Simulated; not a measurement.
# The self-interstitial S_i (8-fold void) in MgS (Fm-3m) at charge 0, part 2 of 2

Aim: the structure, spin and electronic states of S_i (8-fold void) in MgS (Fm-3m) with charge 0. The model is a cell of 54 host atoms with 1 S put in.

Plane-wave PAW DFT, PBEsol; relaxation and single points of a defect supercell.

So far: Set-up; Geometry, PBEsol.

### Step 3. Single point on the relaxed structure

Level of this step: plane-wave PAW DFT, PBEsol; single point of a neutral defect supercell on the structure relaxed with PBEsol.

Defect states can disperse in a cell of this size, so the energy is taken again at a 2×2×2 shifted mesh, on the relaxed structure. This run also reports how far each state near the gap is spread, and the spin density at the nuclei.

The sampling is now a 2×2×2 shifted mesh.

Input file q0_M2.point/input.yaml:

```yaml
crystal:
  checkpoint: "../q0_M2.relax.run"
  host: checkpoint
basis:
  ecutwfc: 420
  xc_grid: 2
hamiltonian:
  xc: pbesol
kpoints:
  mp_grid: { grid: [2, 2, 2], shift: [0.5, 0.5, 0.5] }
magnetization:
  spin_polarized: true
  initial_magnetization: 2
  spin_locking: { lock_magnetization: hard }
scf:
  occupations: { method: fermi_dirac, width: 0.01 }
  max_iter: 60
output:
  forces: true
  eigenvalues: true
  charged_corrections:
    epsilon: 5.53
    static_epsilon: 14.81
    defect_position: [0.25, 0.25, 0.916667]
  eigenstates: { localisation: true }
  populations: true
  efg: {}
  band_densities: [{ bands: [v1, v1] }, { bands: [c1, c1] }]
  write_density: true
  write_potential: true
  volumetric_format: npy
  elf: true
checkpoint:
  read: "../q0_M2.relax.run"
  write: "../q0_M2.point.run"
  compress: false
  write_wavefunctions: false
  write_every: 100000
```

Command:

```
dft run input.yaml --threads 4 --pin off --max-ram 7536MiB --backend cpu --events-out ev --progress --plain --runs-dir out
```

Numbers of over 12 decimals in the logs are rounded to 6 here.

Output:

```text
[...]
crystal.checkpoint: the structure is that of <dir>, a `relax` run, at its step 12: its result, under pbesol at a charge of 0 e; 55 atoms read, 0 with a starting moment; crystal.structure_sha256 for this input is
[...]
Crystal: 55 atoms, lattice volume = 939.229 Å³
Basis set: ecut = 420 eV, 18197 PW (Γ), exchange–correlation on 150×150×150 points (8 copies of the dense FFT grid, shifted against one another)
Bands: 275, of which v1, the nominal top of the filled ones, is band 219 counted from 1 (218 counted from 0)
Symmetry: 1 space group operations
[...]
k-points: 4 of 8 (time reversal used)
[...]
Starting moments: Σ|m| = 2 μB on 55 of 55 sites; this step starts from the density that it was given
[...]
SCF iter   7: F=-76477.662744 eV  HF=-76477.662744 eV  |F-HF|=1.87e-8  |Δ(HF+E_count)|=   1.64e-8  Δρ=9.64e-7 (↑9.64e-7 ↓8.49e-7)  dr2=3.45e-8  dr2_m=5.67e-10  M=2.000 μB ∫|m|=2.057 μB  ethr=2.28e-11  ⟨swp⟩=18.2  Hψ=17361  notcnv=0
SCF 1 converged in 7 iterations: F = -76477.662744 eV  dr2 = 3.45e-8
[...]
SCF converged after 7 iterations
Stability checked in part: among states of this total moment the steps that led to this state did not find it unstable. No probe was made; neither looks for a lower state of another moment (fixed_total_moment; see scf.lower_state_search)
Magnetization: 2.0000 μB (220.0000 up, 218.0000 down)
Absolute magnetization: 2.0541 μB (∫|ρ↑−ρ↓|, with the PAW one-centre terms)
[...]
Per-site moments (μB) at R_I (Å): [(0.00371416, 1.022880), (0.220883, 0.987255), (0.00379365, 1.007602), [... 52 left out ...]
Free energy (F): -76477.662744 eV
[...]
Internal energy: -76477.662744 eV  (E = F + TS)
E sigma→0 (E₀):  -76477.662744 eV
Fermi energy:    8.324270 (↑ 9.055264, ↓ 7.741273) eV
[...]
--- Forces (eV/Å), atoms counted from 1 ---
  atom   1  Mg    -0.00809315     0.00429048     0.05161626
  atom   2  S     -0.02836583     0.03012351     0.13919430
  [... 3 atoms left out ...]
  atom   6  S      0.04754001     0.02827186     0.02729718
  atom   7  Mg    -0.07246681    -0.00649730     0.01989237
  [... 4 atoms left out ...]
  atom  12  S      0.06354945     0.03680389     0.06402595
  [... 6 atoms left out ...]
  atom  19  Mg     0.00561934    -0.05633748     0.01141975
  atom  20  S      0.02826557     0.04258144     0.02424964
  [... 3 atoms left out ...]
  atom  24  S      0.14690350     0.04226687    -0.01468784
  atom  25  Mg    -0.01476678    -0.01934897    -0.00631720
  [... 3 atoms left out ...]
  atom  29  Mg     0.00882835    -0.00479320    -0.07079573
  [... 25 atoms left out ...]
  atom  55  S     -0.06292348     0.01867306    -0.06940157
  max |Σ_I F_I| component: 1.88e-5 eV/Å
--- PAW observables at the nuclei: V_zz in 10²¹ V/m², potentials from the cell's mean, atoms counted from 1 ---
  [... 2 lines on atoms farther from the defect left out ...]
  atom   2  S  V_zz =    +4.339873   η = 0.3408   by run symmetry: allowed
            electrostatic potential = -1633.874193 V   contact ρ = 19700.214436 e/Å³   contact ρ_s (e/Å³): all electrons +1.296872, valence +1.376084
  [... 6 lines on atoms farther from the defect left out ...]
  atom   6  S  V_zz =    +5.045156   η = 0.2597   by run symmetry: allowed
[...]
atom   7  Mg V_zz =    -0.537142   η = 0.5960   by run symmetry: allowed
[...]
atom  12  S  V_zz =    -3.272124   η = 0.0223   by run symmetry: allowed
[...]
atom  19  Mg V_zz =    -1.215659   η = 0.0167   by run symmetry: allowed
[...]
atom  20  S  V_zz =    +0.398176   η = 0.3735   by run symmetry: allowed
[...]
atom  24  S  V_zz =    +4.456277   η = 0.3321   by run symmetry: allowed
[...]
atom  25  Mg V_zz =    -0.652218   η = 0.6753   by run symmetry: allowed
[...]
atom  29  Mg V_zz =    -0.540177   η = 0.5676   by run symmetry: allowed
[...]
atom  55  S  V_zz =   -12.959221   η = 0.0122   by run symmetry: allowed
[...]
--- Band table (eV; the first three rows and the last of 8) ---
[...]
[... further k-points left out ...]
--- Löwdin populations: 55 sites ---
  site symbol       q [e]    m [muB]
     0     Mg      8.5620     0.0021
     1      S      7.0564     0.3253
  [... 3 atoms left out ...]
     5      S      7.0491     0.3326
     6     Mg      8.5529     0.0098
  [... 4 atoms left out ...]
    11      S      7.2725     0.0078
  [... 6 atoms left out ...]
    18     Mg      8.5706    -0.0033
    19      S      7.2779    -0.0002
  [... 3 atoms left out ...]
    23      S      7.0538     0.3283
    24     Mg      8.5551     0.0139
  [... 3 atoms left out ...]
    28     Mg      8.5525     0.0095
  [... 25 atoms left out ...]
    54      S      6.6348     0.6887
  spilling = 0.009963 (of n_electrons = 438.000000)
--- Band densities, each state counted as filled ---
  window                                       electrons  max residual (eV)  cut levels
  bands: [v1, v1]                    1.000000 + 1.000000             2.6e-4           0
  bands: [c1, c1]                    1.000000 + 1.000000             2.9e-4           0
```

Elapsed: 3 min, on 4 threads of Arm Neoverse V1, shared host; peak memory 5 GiB; 12 min of CPU time.

Under PBEsol at a 2×2×2 shifted mesh the largest force component on this structure is 0.15 eV/Å, so it isn't at rest in these settings.

From eigenstates.tsv, first k-point; energies on the run's zero. The participation number counts the atoms that a state is spread over, of 55; bands count from 0.

| spin | band | energy (eV) | occupation | participation | largest share on | share |
| --- | --- | --- | --- | --- | --- | --- |
| down | 212 | 6.320 | 1.00 | 33.4 | S12 | 0.05 |
| down | 213 | 6.394 | 1.00 | 24.7 | S40 | 0.08 |
| down | 214 | 6.500 | 1.00 | 12.6 | S55 | 0.16 |
| down | 215 | 6.603 | 1.00 | 26.7 | S2 | 0.08 |
| down | 216 | 6.625 | 1.00 | 25.0 | S6 | 0.09 |
| down | 217 | 6.774 | 1.00 | 14.5 | S12 | 0.12 |
| down | 218 | 8.376 | 0.00 | 5.6 | S55 | 0.29 |
| down | 219 | 8.766 | 0.00 | 6.3 | S55 | 0.27 |
| down | 220 | 10.255 | 0.00 | 39.6 | Mg51 | 0.07 |
| down | 221 | 10.278 | 0.00 | 40.1 | Mg15 | 0.05 |
| down | 222 | 10.332 | 0.00 | 31.7 | Mg45 | 0.08 |
| up | 214 | 6.333 | 1.00 | 26.5 | S40 | 0.07 |
| up | 215 | 6.520 | 1.00 | 22.4 | S12 | 0.11 |
| up | 216 | 6.571 | 1.00 | 30.0 | S40 | 0.06 |
| up | 217 | 6.654 | 1.00 | 21.3 | S12 | 0.13 |
| up | 218 | 7.810 | 1.00 | 5.5 | S6 | 0.30 |
| up | 219 | 8.202 | 1.00 | 6.3 | S55 | 0.26 |
| up | 220 | 10.235 | 0.00 | 39.6 | Mg51 | 0.07 |
| up | 221 | 10.252 | 0.00 | 41.0 | Mg15 | 0.05 |
| up | 222 | 10.325 | 0.00 | 31.8 | Mg45 | 0.08 |
| up | 223 | 10.525 | 0.00 | 44.6 | Mg29 | 0.04 |
| up | 224 | 10.573 | 0.00 | 42.7 | Mg5 | 0.05 |

Under PBEsol at the first k-point of a 2×2×2 shifted mesh, the highest filled state is spin up, spread over 6 of 55 atoms, and the lowest empty one, 0.17 eV above it, is spin down, spread over 6 of 55 atoms.

Löwdin populations of the atoms near the centre, and their excess over far atoms of the same element, which can also hold differences between inequivalent host sites (the log counts sites from 0):

| atom | distance from the centre (Å) | electrons | excess |
| --- | --- | --- | --- |
| S55 | 0.53 | 6.635 | -0.643 |
| Mg29 | 2.30 | 8.552 | -0.009 |
| Mg7 | 2.30 | 8.553 | -0.009 |
| Mg25 | 2.31 | 8.555 | -0.007 |
| S12 | 2.41 | 7.273 | -0.005 |
| S6 | 2.61 | 7.049 | -0.229 |
| S24 | 2.65 | 7.054 | -0.224 |
| S2 | 2.65 | 7.056 | -0.221 |

The largest moments in the atoms' spheres: S55 0.44, S6 0.23, S24 0.22, S2 0.22, S40 0.05, S4 0.04 μB.

Contact couplings A = (2/3) μ0 ge μB gN μN ρs / (2S h), for each element's most abundant magnetic isotope:

| atom | isotope | distance from the centre (Å) | contact spin density (e/Å³) | A (MHz) |
| --- | --- | --- | --- | --- |
| S24 | 33S | 2.65 | 1.31 | 33.5 |
| S2 | 33S | 2.65 | 1.30 | 33.0 |
| S6 | 33S | 2.61 | 1.22 | 31.0 |
| Mg25 | 25Mg | 2.31 | 0.449 | -9.1 |
| Mg7 | 25Mg | 2.30 | 0.332 | -6.7 |
| Mg29 | 25Mg | 2.30 | 0.326 | -6.6 |
| S40 | 33S | 5.64 | 0.258 | 6.6 |
| S55 | 33S | 0.53 | 0.254 | 6.5 |
| S4 | 33S | 5.62 | 0.233 | 5.9 |
| S42 | 33S | 5.62 | 0.231 | 5.9 |

Spin density in the bc plane at fractional x = 0.250, through the centre, with atoms of S within 0.45 Å of it.

Values in units of 1e-2 e/Å³, 13 rows by 16 columns, each cell a mean:
```
-0.1  0.7  7.3  8.0  3.9  1.2  0.3  0.0  0.0  0.0  0.0  0.0  0.0  0.0  0.0  0.0
 0.2  0.7  2.3  9.4  4.0  0.3  0.1  0.0  0.0  0.0  0.0  0.0  0.0  0.0  0.0  0.0
 0.1  1.3  3.0  1.8  2.8  1.3  0.2  0.0  0.1  0.1  0.0  0.1  0.1  0.1  0.0  0.0
 0.3  0.7  1.2  0.9  0.4  0.3  0.2  0.0  0.1  0.1  0.0  0.0  0.0  0.0  0.0  0.0
 0.1  0.3  0.4  0.1  0.0  0.0  0.0  0.0  0.0  0.0  0.0  0.0  0.0  0.0  0.0  0.0
 0.0  0.2  0.3  0.1  0.0  0.0  0.0  0.0  0.0  0.0  0.0  0.1  0.0  0.0  0.0  0.0
 0.0  0.1  0.3  0.2  0.1  0.0  0.0  0.0  0.0  0.0  0.0  0.0  0.0  0.0  0.0  0.0
 0.1  0.3  0.5  0.2  0.0  0.0  0.0  0.0  0.0  0.0  0.0  0.0  0.0  0.1  0.0  0.0
 0.2  0.3  0.2  0.2  0.1  0.0  0.0  0.0  0.0  0.0  0.0  0.0  0.0  0.0  0.0  0.0
 0.1  0.6  0.5  0.1  0.0  0.0  0.0  0.0  0.0  0.0  0.0  0.0  0.0  0.0  0.0  0.0
 0.2  1.5  2.1  0.5  0.0  0.0  0.0  0.0  0.0  0.0  0.0  0.0  0.0  0.0  0.0  0.0
-0.1  0.2  1.3  1.0  0.2  0.0  0.0  0.0  0.0  0.0  0.0  0.0  0.0  0.0  0.0  0.0
 0.0  1.1  5.0  6.3  2.3  0.4  0.0  0.0  0.0  0.0  0.0  0.0  0.0  0.0  0.0  0.0
```
Columns run along b (11.0 Å), rows up along c (11.0 Å). Atoms in or near the plane, at fractional coordinates: S at (0.19, 0.94).

ELF in the bc plane at fractional x = 0.250, through the centre, with atoms of S within 0.45 Å of it. It is the smooth field of the valence electrons, not physical close to the nuclei.

Ten even steps from '_' (0.04) to '@' (0.87), each cell a mean:
```
__::**@@@@==--%%@@**..________________________________________
__..::++%%++::++@@%%--..::==--::________..--==++++--..________
::==----==####%%@@%%--..++%%%%##==..____::++%%@@@@%%**::______
==##%%##====++%%@@##--..++@@@@@@%%++::__..++%%@@@@@@@@**--__..
--%%@@@@%%**==--====::..++@@@@@@@@%%++..__--%%@@@@@@@@@@**::__
__==%%@@@@@@##++::______--%%@@@@@@@@##::____--%%@@@@@@@@%%--__
____::##@@@@%%**--________--##%%%%%%##::__..__::**%%%%%%##--__
______..++**++==::__________::==++++==..__....__..--++++==::__
________........________________......________________....____
::====++--..________..==++++==::________..--==++==--..________
==##@@@@%%**--______::**%%@@@@##==..____..++%%@@@@%%++::______
==##@@@@@@@@##==..__::**@@@@@@@@%%++::__..++%%@@@@@@@@**--____
::**@@@@@@@@@@%%==__..++%%@@@@@@@@%%++..__--%%@@@@@@@@@@**::__
__..**@@@@@@@@@@++____..++@@@@@@@@@@**..____--%%@@@@@@@@%%::__
..____==%%%%%%%%++________--##%%%%%%**..__..__::**%%%%%%##::__
__..____::==++==--____..____::==++++==..________..==++++==..__
__........______________________....__________________..______
==**####**--________::==++++==::________..--++++++--..______..
==##@@@@@@##--..____::**%%@@@@##==..____::++%%@@@@%%++::______
::++%%@@@@@@##--____::**@@@@@@@@%%++..__..++%%@@@@@@%%**::____
__..==**%%%%##++::__..++%%@@@@@@@@%%++..__--%%@@@@@@@@%%++..__
__..::::--======::______==%%@@@@@@@@**..____==%%@@@@@@@@++..__
__::****++++==--::________--##%%%%%%**..______::**%%%%%%==..__
__--%%@@@@##%%%%**..__..____::==++++--..__..____..--==++--..__
```
Columns run along b (11.0 Å), rows up along c (11.0 Å). Atoms in or near the plane, at fractional coordinates: S at (0.19, 0.94).

Electrostatic potential energy in the bc plane at fractional x = 0.250, through the centre, with atoms of S within 0.45 Å of it. With pseudopotentials it is smooth inside the atoms' cores, unlike the true potential.

Ten even steps from '_' (-11 eV) to '@' (11 eV), each cell a mean:
```
%%%%%%++________--####++==++##%%@@@@@@%%##++==++##%%@@@@@@@@%%
@@@@@@##::________**%%%%####%%%%@@@@@@@@@@%%######%%@@@@@@@@@@
@@@@@@@@##--______++%%@@%%%%%%%%@@@@@@@@@@@@%%##**%%@@@@@@@@@@
@@@@%%##%%%%**++++##@@@@%%**++++##@@@@@@@@@@%%++::--**@@@@@@@@
%%%%##**++##%%%%%%%%%%%%%%##--..==##%%%%%%%%%%**..__::##%%%%%%
**####**++**%%%%%%******##%%**====**##**++**####**----**####**
--==**######%%%%%%**----++##%%%%######**--..--**##%%##%%%%##++
::..==**%%@@@@@@%%##==::::++##@@@@@@%%##++....==##%%@@@@@@%%**
**++++**%%@@@@@@@@%%##++==++##%%@@@@@@@@##++==++**%%@@@@@@@@%%
%%######%%@@@@@@@@@@@@%%####%%%%@@@@@@@@@@%%######%%@@@@@@@@@@
@@%%##**##%%@@@@@@@@@@@@%%####%%@@@@@@@@@@@@%%##**##@@@@@@@@@@
@@%%**--::++%%@@@@@@@@@@##==::==##@@@@@@@@@@%%++::--**%%@@@@@@
%%%%##--__..++%%%%%%%%%%%%==____==##%%%%##%%%%++..__::##%%%%%%
++**####==--++####**++**####++--==**##**++++####++----**####++
..::++##%%%%%%%%##++--::==##%%####%%##**--..--**##%%##%%%%##==
::..--**%%@@@@@@%%**==..::++##@@@@@@%%##++::::++##%%@@@@@@%%**
**++++**%%@@@@@@@@%%##++==**##%%@@@@@@@@##**++++##%%@@@@@@@@%%
@@%%####%%@@@@@@@@@@@@%%####%%@@@@@@@@@@@@%%####%%%%@@@@@@@@@@
@@@@######%%@@@@@@@@@@@@%%####%%@@@@@@@@@@@@%%####%%@@@@@@@@@@
@@@@%%****##@@@@@@@@@@@@##==::==##@@@@@@@@@@%%++--==##%%@@@@@@
@@@@@@%%####%%%%%%%%%%%%##==____==##%%%%%%%%%%**::..==######%%
##%%@@@@%%%%%%%%%%**++**####++--==####**++**####**==++********
**##%%##****##%%%%++--::==**######%%##++--::==**%%%%######**++
**####++____..++####==....++##%%@@@@%%##==..::++##%%@@@@%%##**
```
Columns run along b (11.0 Å; values clipped at the 3rd and 97th percentile), rows up along c (11.0 Å). Atoms in or near the plane, at fractional coordinates: S at (0.19, 0.94).

From the caveats of place-levels on the PBEsol run of this state at a 2×2×2 shifted mesh, each cut to its opening words:

- charge 0 (2 μB): its alignment with the host at atomic sites is doubtful: the mean over the far sites moves by +0.1364 eV from their farther parts to their nearer, more than [...]
- charge 0 (2 μB): its displacements don't fall off away from the defect: farther atoms stand 0.027 Å off the host's places

### Step 4. Results

```json
{
 "charge": "0",
 "total moment": "2.00 μB, locked in the input",
 "energy over the lowest state of this charge, uncorrected": "2.44 eV",
 "energy gained in the first finished relaxation of this state as set up": "4.54 eV, from the start as set up",
 "largest displacement from the places given at the start": "0.58 Å",
 "neighbours of S55": "Mg 2.30, Mg 2.51, S 2.53, S 2.53, S 2.55, Mg 2.55, Mg 2.55 Å",
 "highest filled state at the first k-point": "spin up, spread over 6 of 55 atoms",
 "lowest empty state at the first k-point": "0.17 eV above it, spin down, spread over 6 of 55 atoms",
 "largest moment in an atom's sphere": "0.44 μB on S55",
 "largest contact hyperfine coupling": "33 MHz (33S, S24)"
}
```

In words: At charge 0 the cell relaxes by 4.54 eV from its start (a figure that depends in part on that start) in its first finished relaxation; after the last one (PBEsol) atoms stand up to 0.58 Å from the places given at the start; at the first k-point the highest filled state is spread over 6 of 55 atoms and the lowest empty one lies 0.17 eV above it. place-levels (PBEsol) holds charge 0 at 0 μB (lowest) and 2 μB (2.44 eV over the lowest), and puts (+1/0) at 0.28 eV and (0/−1) at 3.14 eV (with band filling) above the valence top, with a gap of 2.73 eV. Another run of this charge, with another spin or start, lies 2.44 eV lower under PBEsol at a 2×2×2 shifted mesh, so this is not the ground state. The energy fell by 4.536 eV from the randomly displaced start; against the sites as typed, Mg19 ends farthest off, by 0.58 Å, once the mean shift is taken out. What this leaves open: PBEsol makes the gap too small and tends to spread out bound carriers; force components of up to 0.15 eV/Å remain in a run at the final settings.

[Logs are printed without paths, hosts, clocks, repeated set-up lines and the standing remarks that a program may print on its own settings, such as how far it seeks lower states.]

[Hosts, paths, dates, database ids (printed as entryN), source tags and the programs' standing remarks are cut or masked in the printed files.]

[A defect's name tells the site on which it was built; relaxed atoms can leave that site.]

[For some hosts the program warned that the k-mesh of the response run may be too coarse for force constants and the static dielectric constant; such warnings are not shown here.]
